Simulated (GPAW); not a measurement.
# Cost against accuracy in the optics of Mg2Ge

Aim: to see which settings the spectrum of Mg2Ge depends on, and what each costs. The cell comes from an older database entry, whose edges can differ from later determinations, mostly by under a per cent.

Program: GPAW 26.7.0. Level of theory: DFT, RPBE, plane-wave PAW (GPAW data sets), scalar-relativistic, RPA, optical limit. Results are calculated unless marked as measured.

The database entry behind the starting cell differs from later determinations by our own check (0.1 to 0.3 % short, probably kX units), so it need not match the best structure at ambient conditions.

## Step 1: Starting point

The structure is cubic, space group Fm-3m (No. 225). Conventional cell: a = 6.378 Å, b = 6.378 Å, c = 6.378 Å, α = 90.00°, β = 90.00°, γ = 90.00°. Nearest to Ge lie 8 Mg at 2.76 Å. Nearest to Mg lie 4 Ge at 2.76 Å. Farther neighbours are not listed.

As a file:

```cif
data_structure
_symmetry_space_group_name_H-M 'P 1'
_symmetry_Int_Tables_number 1
_cell_length_a 4.5099
_cell_length_b 4.5099
_cell_length_c 4.5099
_cell_angle_alpha 60.000
_cell_angle_beta 60.000
_cell_angle_gamma 60.000
_cell_volume 64.86
loop_
_atom_site_label
_atom_site_type_symbol
_atom_site_fract_x
_atom_site_fract_y
_atom_site_fract_z
_atom_site_occupancy
Ge1 Ge 0.00000 0.00000 0.00000 1
Mg2 Mg 0.75000 0.75000 0.75000 1
Mg3 Mg 0.25000 0.25000 0.25000 1
```

## Step 2: Bands for the response

At the fixed density, many empty bands are solved on the mesh of the response, since the spectrum sums over them.

This step: DFT, RPBE, plane-wave PAW (GPAW data sets), scalar-relativistic, bands at fixed density (GPAW 26.7.0).

File nscf.py:

```python
from ase.dft.bandgap import bandgap
from gpaw import GPAW, FermiDirac

calc = GPAW('gs.gpw').fixed_density(kpts={'size': (12, 12, 12), 'gamma': True}, nbands=37, convergence={'bands': 31},
                                    occupations=FermiDirac(0.05), txt='nscf.txt')
print('gap (eV)', bandgap(calc, output=None)[0])
print('direct gap (eV)', bandgap(calc, direct=True, output=None)[0])
calc.write('full.gpw', mode='all')
```

Launch:

```
$ OMP_NUM_THREADS=1 python nscf.py
```

Numbers of over 12 decimals in the logs are rounded to 6 here.

Output:

```text
Diagonalizing LCAO Hamiltonian
Converting LCAO to pw mode
convergence criteria:
- Maximum integral of absolute [eigenst]ate change: 4e-08 eV^2 / valence electron
maximum number of iterations: 150

SCF iterations
|iter     |      energy | eigst |  dens |
|iter:   1||             | +2.91 |       |
|iter:   2||             | +2.01 |       |
|iter:   3||             | +0.65 |       |
[...]
|iter:  14||             | -6.57 |       |
|iter:  15||             | -7.16 |       |
|iter:  16||             | -7.68c|       |
SCF steps: 16
  __  _  _
 | _ |_)|_||  |
 |__||  | ||/\| - 26.7.0

Versions:
  Python: 3.12.14
  ASE:    3.29.0
  Numpy:  2.5.5
  Scipy:  1.18.1
  Libxc:  7.0.0

Input parameters:
  mode=PW(ecut=500.0),
  convergence={'bands': 31},
  gpts=array([24, 24, 24]),
  kpts=MonkhorstPack(size=(12, 12, 12), gamma=True),
  maxiter=150,
  nbands=37,
  occupations=Occupations(name='fermi-dirac', width=0.05, fixmagmom=False),
  parallel={},
  xc=XC(name='RPBE')

--- standard output ---
gap (eV) 0.148489
direct gap (eV) 1.179841
```

Run time: 95 s. Hardware: 1 thread of Arm Neoverse V2, shared host; peak memory 0.25 GiB.

## Step 3: Dielectric function, RPA

Transitions between filled and empty bands, summed over the zone, give the optical response, so mesh, band count and broadening shape it.

The induced potential is part of this response.

This step: DFT, RPBE, plane-wave PAW (GPAW data sets), scalar-relativistic, RPA, optical limit (GPAW 26.7.0).

File df.py:

```python
from gpaw.response.df import DielectricFunction

df = DielectricFunction('full.gpw', frequencies={'type': 'nonlinear', 'domega0': 0.03, 'omega2': 8},
                        ecut=80,
                        eta=0.2,
                        nbands=31,
                        rate=0.1,
                        txt='df.txt')
for direction in ['x']:
    df.get_dielectric_function(xc='RPA', direction=direction, filename=f'df_{direction}.csv')
```

Launch:

```
$ OMP_NUM_THREADS=1 python df.py
```

Output:

```text
Using integrator: PointIntegrator
NonLinearFrequencyDescriptor(from 0.000 to 98.221 eV, 539 points)
Nonperiodic BCs:  [False False False]
Using integrator: PointIntegrator
NonLinearFrequencyDescriptor(from 0.000 to 98.221 eV, 539 points)
Nonperiodic BCs:  [False False False]
Using integrator: PointIntegrator

Calculating chi0 body with:
    Ground state adapter containing:
    Number of spins: 1
    Number of kpoints: 1728
    Number of irreducible kpoints: 72
    Number of completely occupied states: 9
    Number of partially occupied states: 14

[...]
Integral kind: spectral function wings

Calculating drude chi0 with:
    Number of frequency points:539
    Plasma frequency decay rate: 0.1 eV

    Ground state adapter containing:
    Number of spins: 1
    Number of kpoints: 1728
    Number of irreducible kpoints: 72
    Number of completely occupied states: 9
    Number of partially occupied states: 14

Symmetries of q_c:
    Direct symmetries (Uq -> q): 48
    Indirect symmetries (TUq -> q): 0
In total 48 allowed symmetries.

72 groups of equivalent kpoints. 95.833333% reduction.

Integral kind: intraband
Plasma frequency:
[[0.31+0.j 0.  -0.j 0.  -0.j]
 [0.  -0.j 0.31+0.j 0.  -0.j]
 [0.  -0.j 0.  -0.j 0.31+0.j]]
```

Wall time 19 s (1 thread); peak memory 0.52 GiB.

Read-outs, printed or worked out from the files:

```
centre of weight of the strongest loss peak in the window : 12.78 eV
```

Sum at mesh points, not converged in k. The Im ε, E ∥ x by photon energy; read off at these points:

| photon energy (eV) | Im ε, E ∥ x |
| --- | --- |
| 0.50 | 0.607 |
| 1.00 | 1.36 |
| 1.50 | 3.64 |
| 2.00 | 12.0 |
| 2.50 | 24.0 |
| 2.70 | 27.3 |
| 3.00 | 23.8 |
| 3.50 | 19.6 |
| 4.00 | 10.1 |
| 4.50 | 6.95 |
| 5.00 | 6.14 |
| 5.50 | 4.40 |
| 6.00 | 2.83 |
| 6.50 | 2.44 |
| 7.00 | 1.64 |
| 7.50 | 1.58 |
| 8.00 | 1.14 |
| 8.50 | 0.760 |
| 9.00 | 0.629 |
| 9.50 | 0.516 |
| 10.00 | 0.421 |
| 10.50 | 0.343 |
| 11.00 | 0.275 |
| 11.50 | 0.257 |
| 12.00 | 0.241 |
| 12.50 | 0.192 |
| 13.00 | 0.168 |
| 13.50 | 0.155 |
| 14.00 | 0.178 |
| 14.50 | 0.202 |
| 15.00 | 0.192 |
| 15.50 | 0.156 |
| 16.00 | 0.174 |
| 16.50 | 0.146 |
| 17.00 | 0.134 |
| 17.50 | 0.140 |
| 18.00 | 0.140 |
| 18.50 | 0.133 |

The Im ε, E ∥ x has its highest peak at 2.70 eV. 

## Step 4: Local-field cutoff, 15 eV

Local fields come from the short-wavelength part of the response; the cutoff sets how many plane waves describe it.

df.py: that of step 3 with these lines changed.

```diff
@@ -3,3 +3,3 @@
 df = DielectricFunction('full.gpw', frequencies={'type': 'nonlinear', 'domega0': 0.03, 'omega2': 8},
-                        ecut=80,
+                        ecut=15,
                         eta=0.2,
```

Launch:

```
$ OMP_NUM_THREADS=1 python df.py
```

Output:

```text
Using integrator: PointIntegrator
NonLinearFrequencyDescriptor(from 0.000 to 98.221 eV, 539 points)
Nonperiodic BCs:  [False False False]
Using integrator: PointIntegrator
NonLinearFrequencyDescriptor(from 0.000 to 98.221 eV, 539 points)
Nonperiodic BCs:  [False False False]
Using integrator: PointIntegrator

Calculating chi0 body with:
    Ground state adapter containing:
    Number of spins: 1
    Number of kpoints: 1728
    Number of irreducible kpoints: 72
    Number of completely occupied states: 9
    Number of partially occupied states: 14

[...]
Integral kind: spectral function wings

Calculating drude chi0 with:
    Number of frequency points:539
    Plasma frequency decay rate: 0.1 eV

    Ground state adapter containing:
    Number of spins: 1
    Number of kpoints: 1728
    Number of irreducible kpoints: 72
    Number of completely occupied states: 9
    Number of partially occupied states: 14

Symmetries of q_c:
    Direct symmetries (Uq -> q): 48
    Indirect symmetries (TUq -> q): 0
In total 48 allowed symmetries.

72 groups of equivalent kpoints. 95.833333% reduction.

Integral kind: intraband
Plasma frequency:
[[0.31+0.j 0.  -0.j 0.  -0.j]
 [0.  -0.j 0.31+0.j 0.  -0.j]
 [0.  -0.j 0.  -0.j 0.31+0.j]]
```

It took 16 s on 1 thread; peak memory 0.22 GiB.

This step gave:

* centre of weight of the strongest loss peak in the window: 12.74 eV

The local-field cutoff is low, so local fields may not be converged.

The runs together. Im ε against photon energy; read off at these points:

| photon energy (eV) | base run | local-field cutoff, 15 eV |
| --- | --- | --- |
| 1.0 | 1.36 | 1.49 |
| 2.0 | 12.0 | 13.7 |
| 2.7 | 27.3 | 28.8 |
| 3.0 | 23.8 | 24.0 |
| 4.0 | 10.1 | 9.65 |
| 5.0 | 6.14 | 5.97 |
| 6.0 | 2.83 | 2.75 |
| 7.0 | 1.64 | 1.61 |
| 8.0 | 1.14 | 1.09 |
| 9.0 | 0.629 | 0.608 |
| 10.0 | 0.421 | 0.395 |
| 11.0 | 0.275 | 0.265 |
| 12.0 | 0.241 | 0.229 |
| 13.0 | 0.168 | 0.165 |
| 14.0 | 0.178 | 0.173 |
| 15.0 | 0.192 | 0.185 |
| 16.0 | 0.174 | 0.166 |
| 17.0 | 0.134 | 0.136 |
| 18.0 | 0.140 | 0.139 |

The centre of weight of the strongest loss peak goes from 12.8 to 12.7 eV, at about the same cost with the bands' step included (this step alone took 16 s, against 19 s).

## Step 5: Broadening, 0.3 eV

The broadening is typed; it stands in for lifetimes and for the finite mesh, and it sets peak heights.

df.py: that of step 4 with these lines changed.

```diff
@@ -3,4 +3,4 @@
 df = DielectricFunction('full.gpw', frequencies={'type': 'nonlinear', 'domega0': 0.03, 'omega2': 8},
-                        ecut=15,
-                        eta=0.2,
+                        ecut=80,
+                        eta=0.3,
                         nbands=31,
```

Launch:

```
$ OMP_NUM_THREADS=1 python df.py
```

Output:

```text
Using integrator: PointIntegrator
NonLinearFrequencyDescriptor(from 0.000 to 98.221 eV, 539 points)
Nonperiodic BCs:  [False False False]
Using integrator: PointIntegrator
NonLinearFrequencyDescriptor(from 0.000 to 98.221 eV, 539 points)
Nonperiodic BCs:  [False False False]
Using integrator: PointIntegrator

Calculating chi0 body with:
    Ground state adapter containing:
    Number of spins: 1
    Number of kpoints: 1728
    Number of irreducible kpoints: 72
    Number of completely occupied states: 9
    Number of partially occupied states: 14

[...]
Integral kind: spectral function wings

Calculating drude chi0 with:
    Number of frequency points:539
    Plasma frequency decay rate: 0.1 eV

    Ground state adapter containing:
    Number of spins: 1
    Number of kpoints: 1728
    Number of irreducible kpoints: 72
    Number of completely occupied states: 9
    Number of partially occupied states: 14

Symmetries of q_c:
    Direct symmetries (Uq -> q): 48
    Indirect symmetries (TUq -> q): 0
In total 48 allowed symmetries.

72 groups of equivalent kpoints. 95.833333% reduction.

Integral kind: intraband
Plasma frequency:
[[0.31+0.j 0.  -0.j 0.  -0.j]
 [0.  -0.j 0.31+0.j 0.  -0.j]
 [0.  -0.j 0.  -0.j 0.31+0.j]]
```

Run time: 19 s. Hardware: 1 thread; peak memory 0.52 GiB.

Numbers from this step:

```
centre of weight of the strongest loss peak in the window : 12.76 eV
```

The runs together. The Im ε by photon energy; read off at these points:

| photon energy (eV) | base run | broadening, 0.3 eV |
| --- | --- | --- |
| 0.50 | 0.607 | 0.792 |
| 1.00 | 1.36 | 1.80 |
| 1.50 | 3.64 | 4.57 |
| 2.00 | 12.0 | 11.9 |
| 2.50 | 24.0 | 21.6 |
| 2.70 | 27.3 | 23.7 |
| 3.00 | 23.8 | 22.2 |
| 3.50 | 19.6 | 18.2 |
| 4.00 | 10.1 | 10.6 |
| 4.50 | 6.95 | 7.28 |
| 5.00 | 6.14 | 5.98 |
| 5.50 | 4.40 | 4.47 |
| 6.00 | 2.83 | 3.10 |
| 6.50 | 2.44 | 2.47 |
| 7.00 | 1.64 | 1.80 |
| 7.50 | 1.58 | 1.59 |
| 8.00 | 1.14 | 1.20 |
| 8.50 | 0.760 | 0.845 |
| 9.00 | 0.629 | 0.684 |
| 9.50 | 0.516 | 0.564 |
| 10.00 | 0.421 | 0.460 |
| 10.50 | 0.343 | 0.375 |
| 11.00 | 0.275 | 0.308 |
| 11.50 | 0.257 | 0.279 |
| 12.00 | 0.241 | 0.256 |
| 12.50 | 0.192 | 0.213 |
| 13.00 | 0.168 | 0.188 |
| 13.50 | 0.155 | 0.176 |
| 14.00 | 0.178 | 0.190 |
| 14.50 | 0.202 | 0.206 |
| 15.00 | 0.192 | 0.196 |
| 15.50 | 0.156 | 0.170 |
| 16.00 | 0.174 | 0.176 |
| 16.50 | 0.146 | 0.156 |
| 17.00 | 0.134 | 0.144 |
| 17.50 | 0.140 | 0.146 |
| 18.00 | 0.140 | 0.145 |
| 18.50 | 0.133 | 0.140 |

The centre of weight of the strongest loss peak stays at 12.8 eV, at about the same cost with the bands' step included (this step alone took 19 s, against 19 s).

The Im ε (base run) has its highest peak at 2.70 eV. 

## Step 6: Runs side by side

Times include the step that made the bands; memory is that of the last step alone.

Times are for 1 thread of Arm Neoverse V2, shared host. The series side by side:

| no. | run | centre of weight of the strongest loss peak in the window (eV) | time | memory (GiB) |
| --- | --- | --- | --- | --- |
| 1 | dielectric function, RPA | 12.78 | 1.9 min | 0.52 |
| 2 | local-field cutoff, 15 eV | 12.74 | 1.8 min | 0.22 |
| 3 | broadening, 0.3 eV | 12.76 | 1.9 min | 0.52 |

## Step 7: Outcome

```json
{
 "centre of weight of the strongest loss peak in the window, first axis": "12.8 eV"
}
```

In words: The centre of weight of the loss peak changes by under 1 % in “local-field cutoff, 15 eV” and “broadening, 0.3 eV”. The carriers' damping of 0.1 eV is typed, not computed; it shapes the response at the lowest energies. The curves end at 19 eV, about where the summed bands run out. The gap is so small that the smearing puts carriers across it; at a true gap they would be absent, and excitons are missing too. GPAW's carrier term has the form −ωp²/(ω + i·rate)², which damps like twice the rate and fails at low energy, so the curves leave the lowest energies out. In the base run the sum runs over mesh points 0.14 Å⁻¹ apart with no interpolation, so peaks are partly noise of the mesh, and the Drude plasma energy, a sum over the Fermi surface, isn't converged.

[Machine, clock and banner lines and Python warnings are left out of the logs.]

[Logs are printed without paths, hosts, clocks, repeated set-up lines and the standing remarks that a program may print on its own settings, such as how far it seeks lower states.]

[Hosts, paths, dates, database ids (printed as entryN), source tags and the programs' standing remarks are cut or masked in the printed files.]
